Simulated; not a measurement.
**BaO: converging an optical spectrum**

Aim: the cheapest settings that give the static response of BaO within 1 % of the best run.

Main program and level: unnamed code; DFT, PBE, plane-wave PAW, default files, scalar-relativistic, independent-particle optical response without local fields.

The database entry behind the starting cell differs from later determinations by our own check (about 0.7 % short), so it need not match the best structure at ambient conditions.

## (1) The structure

Symmetry: Fm-3m, No. 225, cubic system. Conventional cell: a = 5.500 Å, b = 5.500 Å, c = 5.500 Å, α = 90.00°, β = 90.00°, γ = 90.00°. Ba has 6 O at 2.75 Å nearest. O has 6 Ba at 2.75 Å nearest. Farther neighbours and most contacts between anions are not listed.

## (2) Ground state and bands

The self-consistent density comes first; it also tells whether there is a gap, which decides the occupations and the need for a Drude term.

input.yaml

```yaml
crystal:
  lattice:
    - [0.0, 2.75, 2.75]
    - [2.75, 0.0, 2.75]
    - [2.75, 2.75, 0.0]
  atoms:
    - { symbol: Ba, position: [0.0, 0.0, 0.0] }
    - { symbol: O, position: [0.5, 0.5, 0.5] }
kpoints:
  mp_grid: { grid: [7, 7, 7] }
  band_path:
    path:
      - [[0.0, 0.0, 0.0], [0.5, 0.0, 0.5], [0.5, 0.25, 0.75], [0.375, 0.375, 0.75], [0.0, 0.0, 0.0], [0.5, 0.5, 0.5], [0.625, 0.25, 0.625], [0.5, 0.25, 0.75], [0.5, 0.5, 0.5], [0.375, 0.375, 0.75]]
      - [[0.625, 0.25, 0.625], [0.5, 0.0, 0.5]]
    npoints: 5
scf:
  occupations: { method: fermi_dirac, width: 0.05 }
  n_extra_bands: 6
hamiltonian:
  xc: pbe
  pseudopotentials: { kind: paw }
output:
  forces: true
  stress: true
  populations: true
  write_bands: true
```

Run with:

```sh
dft run input.yaml --threads 4 --pin off --max-ram 8192MiB --backend cpu --events-out ev --progress --plain --runs-dir out
```

Log:

```text
[...]
Crystal: 2 atoms, lattice volume = 41.594 Å³
Basis set: ecut = 420 eV, 869 PW (Γ), exchange–correlation on 54×54×54 points (8 copies of the dense FFT grid, shifted against one another)
Bands: 14, of which v1, the nominal top of the filled ones, is band 8 counted from 1 (7 counted from 0)
[...]
Space group: Fm-3m (ITA 225), of the structure as read, at distance tolerance 3.5e-5 Å
k-points: 20 of 343
[...]
preconditioner: auto → none  [insulator: Δε(μ)=2.089 eV  Ē_g=14.311 eV  σ=0.050 eV  W_gap=1.00  n_scr=14 (ndim 8)  ℏωp=21.5 eV  f_vac=0.000  D(μ)=0.00/eV (n_scr^D=0)  ε∞_Penn≈3.3]
[...]
SCF 1 converged in 8 iterations: F = -6519.530930 eV  dr2 = 1.16e-8
[...]
SCF converged after 8 iterations
Free energy (F): -6519.530930 eV
[...]
Fermi energy:    9.900286 eV
[...]
```

It took 0.47 s on 4 threads of Intel Xeon Platinum 8488C (Sapphire Rapids), shared host; peak memory 0.45 GiB.

There is a gap, 1.97 eV on the path, so no carriers' term is needed. The cell is left with a pressure of 3.0 GPa, as it stands unrelaxed at this level.

## (3) Spectrum

With the density converged, the vertical transitions are summed over the zone.

input.yaml, the sections that differ from step 2:

```yaml
kpoints:
  mp_grid: { grid: [7, 7, 7] }
scf:
  occupations: { method: fixed }
output:
  optics:
    e_range: [0, 15]
    de: 0.05
    sigma: 0.15
    nscf_kmesh: { grid: [10, 10, 10] }
    bands: { spectra_wanted_up_to: 15 }
# crystal, hamiltonian: as in step 2
```

Log:

```text
[...]
Crystal: 2 atoms, lattice volume = 41.594 Å³
Basis set: ecut = 420 eV, 869 PW (Γ)
Bands: 12, of which v1, the nominal top of the filled ones, is band 8 counted from 1 (7 counted from 0)
[...]
k-points: 20 of 343
[...]
SCF 1 converged in 10 iterations: F = -6519.530940 eV  dr2 = 2.66e-13
[...]
SCF converged after 10 iterations
Free energy (F): -6519.530940 eV
[...]
Fermi energy:    8.827352 eV
[...]
(head of the table of spectra)
# eps_inf(xx yy zz) = 4.402697 4.402697 4.402697
# eps_inf_bands = all
# eps_inf_summed_bands(xx yy zz) = 4.292244 4.292244 4.292244
# eps_inf_completed(xx yy zz) = 4.402697 4.402697 4.402697
# k_sum = mesh_cells
# eps2_relative_error = 0.0012
# eps_inf_relative_error = 0.0040
# f_sum_n_eff(xx yy zz) = 11.601358 11.601358 11.601358 of n_electrons = 16.000000
# f_sum_n_eff_momentum_only(xx yy zz) = 10.599458 10.599458 10.599458
# n_bands = 25
# n_bands_set_by = photon_energy
# valid_up_to_ev = 17.831038
# evaluated_top_ev = 48.400000
# all_electron_strengths = true
# band_completion = completed
# lanczos_steps = 10
# wanted_up_to_ev = 15.000000
# change_inside_cells = 0.0015 (estimated)
```

Run time: 4.3 s. Hardware: 4 threads; peak memory 0.71 GiB; 15 s of CPU time.

The Im ε, any direction has structure finer than the step of the table below, so its rows give means over 0.5 eV, whole bins alone (the curve runs from 0 to 15 eV). Peaks (eV: height): 6.55: 5.54, 7.80: 7.37, 14.65: 3.44.

The Im ε, any direction by photon energy; means over each step:

```csv
photon energy (eV),"Im ε, any direction"
1.5,0
2.0,0.0414
2.5,0.606
3.0,0.827
3.5,0.873
4.0,0.946
4.5,1.40
5.0,1.84
5.5,2.41
6.0,3.20
6.5,5.11
7.0,4.59
7.5,6.00
8.0,6.18
8.5,4.68
9.0,4.01
9.5,2.57
10.0,2.13
10.5,2.61
11.0,1.78
11.5,1.00
12.0,0.569
12.5,0.152
13.0,0.790
13.5,2.23
14.0,2.70
14.5,3.16
```

## (4) K-mesh of the sum at mesh points

A plain sum over mesh points converges slowly, because sharp features of the joint density of states are sampled at few places.

Changes to input.yaml since step 3:

```diff
@@ -20,3 +20,4 @@
     sigma: 0.15
-    nscf_kmesh: { grid: [10, 10, 10] }
+    nscf_kmesh: { grid: [4, 4, 4] }
+    kdotp_interpolation: "off"
     bands: { spectra_wanted_up_to: 15 }
```

The other runs of the series differ from it in this setting alone.

```
k-mesh of the sum at mesh points  electronic dielectric constant ε∞, mean over x, y and z (by symmetry where fewer were run)  against the last (%)  curve against the last (%)   time  memory (GiB)
                           4×4×4                                                                                       4.545                 +3.25                        49.3  1.7 s          0.43
                           6×6×6                                                                                       4.415                 +0.30                        28.4    2 s          0.44
                           8×8×8                                                                                       4.403                 +0.03                        22.6  1.4 s          0.45
                        10×10×10                                                                                       4.402                 +0.00                        11.7  1.8 s          0.47
                        14×14×14                                                                                       4.402                 -0.00                         4.7  2.9 s          0.53
                        18×18×18                                                                                       4.402                 +0.00                         0.0  4.7 s          0.62
```

The curve's departure is the area between Im ε of a run and of the last, over the area under the last, as far as both reach. Times are for 4 threads of Intel Xeon Platinum 8488C (Sapphire Rapids), shared host.

The Im ε has structure finer than the step of the table below, so its rows give means over 0.5 eV, whole bins alone (the curve runs from 0 to 15 eV). Peaks (eV: height): 4×4×4 5.85: 10.3, 6.35: 6.68, 7.20: 8.59, 7.75: 9.78, 8.25: 7.25, 9.35: 4.70, 14.25: 6.92; 10×10×10 5.50: 3.52, 6.75: 5.82, 7.50: 6.91, 7.85: 7.35, 8.80: 5.49, 13.75: 3.40, 14.60: 3.44; 18×18×18 6.50: 5.69, 7.80: 7.45, 14.60: 3.45.

The runs together. The Im ε by photon energy; means over each step:

```csv
photon energy (eV),4×4×4,10×10×10,18×18×18
1.5,0,0,0
2.0,0.847,0.0614,0.0406
2.5,0.597,0.601,0.607
3.0,0.133,0.875,0.821
3.5,1.51,0.760,0.874
4.0,0.871,1.01,0.952
4.5,2.39,1.54,1.42
5.0,0.436,1.58,1.83
5.5,1.65,2.67,2.41
6.0,6.67,3.19,3.19
6.5,3.20,4.94,5.11
7.0,4.75,4.53,4.61
7.5,6.57,6.01,5.96
8.0,5.98,6.43,6.19
8.5,5.01,4.42,4.69
9.0,2.72,4.11,4.03
9.5,2.76,2.49,2.56
10.0,1.91,2.19,2.12
10.5,2.85,2.60,2.61
11.0,2.30,1.80,1.77
11.5,0.792,0.993,1.00
12.0,0.484,0.571,0.565
12.5,0.182,0.140,0.152
13.0,1.03,0.834,0.793
13.5,2.66,2.17,2.22
14.0,2.28,2.73,2.71
14.5,2.73,3.14,3.15
```

From 6×6×6 on, the result stays within 1 % of the last run, at 42 % of its time. The whole curve is within 5 % from 14×14×14 on.

## (5) K-mesh with k·p interpolation

Interpolation inside the mesh's cells should converge on much coarser meshes.

Changes to input.yaml since step 4:

```diff
@@ -21,3 +21,2 @@
     nscf_kmesh: { grid: [4, 4, 4] }
-    kdotp_interpolation: "off"
     bands: { spectra_wanted_up_to: 15 }
```

The other runs of the series differ from it in this setting alone.

```
k-mesh with k·p interpolation  electronic dielectric constant ε∞, mean over x, y and z (by symmetry where fewer were run)  against the last (%)  main peak (eV)  curve against the last (%)   time  memory (GiB)
                        4×4×4                                                                                       4.404                 +0.04            7.79                         0.4  2.9 s          0.56
                        6×6×6                                                                                       4.404                 +0.05            7.79                         0.1  3.8 s          0.61
                        8×8×8                                                                                       4.402                 +0.01            7.79                         0.0  2.8 s          0.64
                     10×10×10                                                                                       4.403                 +0.02            7.79                         0.0  4.3 s          0.71
                     16×16×16                                                                                       4.402                 +0.00            7.79                         0.0  6.6 s             1
```

Times are for 4 threads of Intel Xeon Platinum 8488C (Sapphire Rapids), shared host.

The Im ε has structure finer than the step of the table below, so its rows give means over 0.5 eV, whole bins alone (the curve runs from 0 to 15 eV). Peaks (eV: height): 4×4×4 6.55: 5.55, 7.80: 7.28, 14.65: 3.41; 8×8×8 = 16×16×16 6.55: 5.53, 7.80: 7.37, 14.65: 3.44.

The runs together. The Im ε by photon energy; means over each step:

```
photon energy (eV)   4×4×4  8×8×8 = 16×16×16
               1.5       0                 0
               2.0  0.0411            0.0412
               2.5   0.610             0.606
               3.0   0.828             0.826
               3.5   0.870             0.874
               4.0   0.947             0.946
               4.5    1.41              1.40
               5.0    1.83              1.84
               5.5    2.42              2.41
               6.0    3.19              3.20
               6.5    5.12              5.11
               7.0    4.60              4.59
               7.5    6.02              6.00
               8.0    6.14              6.18
               8.5    4.68              4.68
               9.0    4.01              4.01
               9.5    2.57              2.57
              10.0    2.14              2.13
              10.5    2.61              2.61
              11.0    1.78              1.78
              11.5    1.00              1.00
              12.0   0.572             0.569
              12.5   0.153             0.152
              13.0   0.794             0.790
              13.5    2.23              2.23
              14.0    2.70              2.70
              14.5    3.15              3.16
```

Even the cheapest run, 4×4×4, lies within 1 % of the last. The whole curve is within 5 % from 4×4×4 on.

## (6) Number of bands

Each empty band adds transitions at higher energy and a little to the static response.

Changes to input.yaml since step 5:

```diff
@@ -20,3 +20,3 @@
     sigma: 0.15
-    nscf_kmesh: { grid: [4, 4, 4] }
-    bands: { spectra_wanted_up_to: 15 }
+    nscf_kmesh: { grid: [10, 10, 10] }
+    bands: { spectra_wanted_up_to: 6 }
```

The other runs of the series differ from it in this setting alone.

| number of bands | ε∞ from the summed bands alone | against the last (%) | time | memory (GiB) |
| --- | --- | --- | --- | --- |
| 15 bands | 3.972 | -9.57 | 3.5 s | 0.61 |
| 19 bands | 4.085 | -7.01 | 5.3 s | 0.65 |
| 25 bands | 4.292 | -2.29 | 4.3 s | 0.71 |
| 35 bands | 4.367 | -0.59 | 5 s | 0.78 |
| 60 bands | 4.393 | +0.00 | 7.7 s | 0.9 |

Times are for 4 threads of Intel Xeon Platinum 8488C (Sapphire Rapids), shared host.

The runs together. The Im ε by photon energy; read off at these points:

```
photon energy (eV)  15 bands  25 bands  60 bands
              1.80    7.0e-6    7.0e-6    6.8e-6
              2.00   0.00449   0.00452   0.00445
              2.20     0.152     0.152     0.152
              2.40     0.538     0.538     0.537
              2.60     0.726     0.725     0.724
              2.80     0.798     0.796     0.796
              3.00     0.832     0.830     0.830
              3.20     0.852     0.851     0.851
              3.40     0.867     0.865     0.866
              3.60     0.882     0.880     0.880
              3.80     0.899     0.897     0.897
              4.00     0.923     0.922     0.922
              4.20      1.04      1.04      1.04
              4.40      1.29      1.29      1.29
              4.60      1.52      1.52      1.52
              4.80      1.71      1.71      1.71
              5.00      1.82      1.82      1.82
              5.20      2.01      2.01      2.01
              5.40      2.30      2.30      2.30
              5.60      2.54      2.53      2.53
              5.80      2.78      2.78      2.78
              6.00      3.11      3.12      3.11
              6.20      3.77      3.78      3.78
              6.40      5.06      5.08      5.07
              6.55      5.53      5.54      5.53
              6.60      5.46      5.46      5.46
```

From 35 bands on, the result stays within 1 % of the last run, at 64 % of its time. With the program's estimate for the higher bands added, the runs give 4.401 to 4.404, so the estimate removes most of this error.

## (7) Basis size

The basis has to describe filled and empty states alike.

Changes to input.yaml since step 6:

```diff
@@ -15,2 +15,4 @@
   pseudopotentials: { kind: paw }
+basis:
+  ecutwfc: 230.0
 output:
@@ -21,2 +23,2 @@
     nscf_kmesh: { grid: [10, 10, 10] }
-    bands: { spectra_wanted_up_to: 6 }
+    bands: { spectra_wanted_up_to: 15 }
```

The other runs of the series differ from it in this setting alone.

```csv
basis size,"electronic dielectric constant ε∞, mean over x, y and z (by symmetry where fewer were run)",against the last (%),main peak (eV),curve against the last (%),time,memory (GiB)
230 eV,4.399,-0.08,7.73,9.2,3 s,0.67
290 eV,4.395,-0.18,7.80,2.0,3.4 s,0.69
360 eV,4.403,-0.00,7.79,0.1,3.9 s,0.71
420 eV,4.403,-0.00,7.79,0.0,4.3 s,0.71
520 eV,4.403,-0.00,7.79,0.0,4.8 s,0.74
670 eV,4.403,+0.00,7.79,0.0,6.1 s,0.78
```

Times are for 4 threads of Intel Xeon Platinum 8488C (Sapphire Rapids), shared host.

Even the cheapest run, 230 eV, lies within 1 % of the last. The whole curve is within 5 % from 290 eV on.

## (8) K-mesh of the static perturbation run

This series holds local fields and the functional's kernel, unlike the sums above. Perturbation theory needs no empty bands, but the field response converges with the mesh more slowly than the energy.

input.yaml, the sections that differ from step 7:

```yaml
kpoints:
  mp_grid: { grid: [4, 4, 4] }
dielectric:
  field_mesh: kpoints
# crystal, scf, hamiltonian: as in step 7
# basis: removed
# output: removed
```

The other runs of the series differ from it in this setting alone.

| k-mesh of the static perturbation run | electronic dielectric constant ε∞, mean over x, y and z (by symmetry where fewer were run) | against the last (%) | time | memory (GiB) |
| --- | --- | --- | --- | --- |
| 4×4×4 | 4.15 | -1.30 | 0.75 s | 0.47 |
| 5×5×5 | 4.184 | -0.49 | 1.1 s | 0.48 |
| 7×7×7 | 4.202 | -0.06 | 1.5 s | 0.52 |
| 9×9×9 | 4.205 | +0.00 | 2.3 s | 0.57 |

Times are for 4 threads of Intel Xeon Platinum 8488C (Sapphire Rapids), shared host.

From 5×5×5 on, the result stays within 1 % of the last run, at 50 % of its time.

## (9) What came out

| Item | Value |
| --- | --- |
| k-mesh of the sum at mesh points | 6×6×6 (4.415, 2 s) |
| k-mesh with k·p interpolation | 4×4×4 (4.404, 2.9 s) |
| number of bands | 35 bands (4.367, 5 s) |
| basis size | 230 eV (4.399, 3 s) |
| k-mesh of the static perturbation run | 5×5×5 (4.184, 1.1 s) |

In words: Settings that hold the static response within 1 %: number of bands (summed bands alone): 35 bands; k-mesh of the sum at mesh points: 6×6×6; k-mesh of the static perturbation run: 5×5×5; basis size: 230 eV; k-mesh with k·p interpolation: 4×4×4. The static response is most sensitive to the number of bands (summed bands alone), where the cheapest run is off by 9.6 %. For the whole curve within 5 %: k-mesh of the sum at mesh points: 14×14×14; k-mesh with k·p interpolation: 4×4×4; basis size: 290 eV. Converging each setting alone doesn't prove that they hold together. Convergence concerns the numerics only. In the base spectrum excitons and phonon-assisted transitions are missing, and so are local fields; PBE gaps are as a rule too small, which pulls the onset down and ε∞ up. In the base run ε includes the program's bounded estimate of what the bands above those summed add. Spin-orbit coupling is left out although heavy atoms are present.

[Logs are printed without paths, hosts, clocks, repeated set-up lines and the standing remarks that a program may print on its own settings, such as how far it seeks lower states.]

[Hosts, paths, dates, database ids (printed as entryN), source tags and the programs' standing remarks are cut or masked in the printed files.]
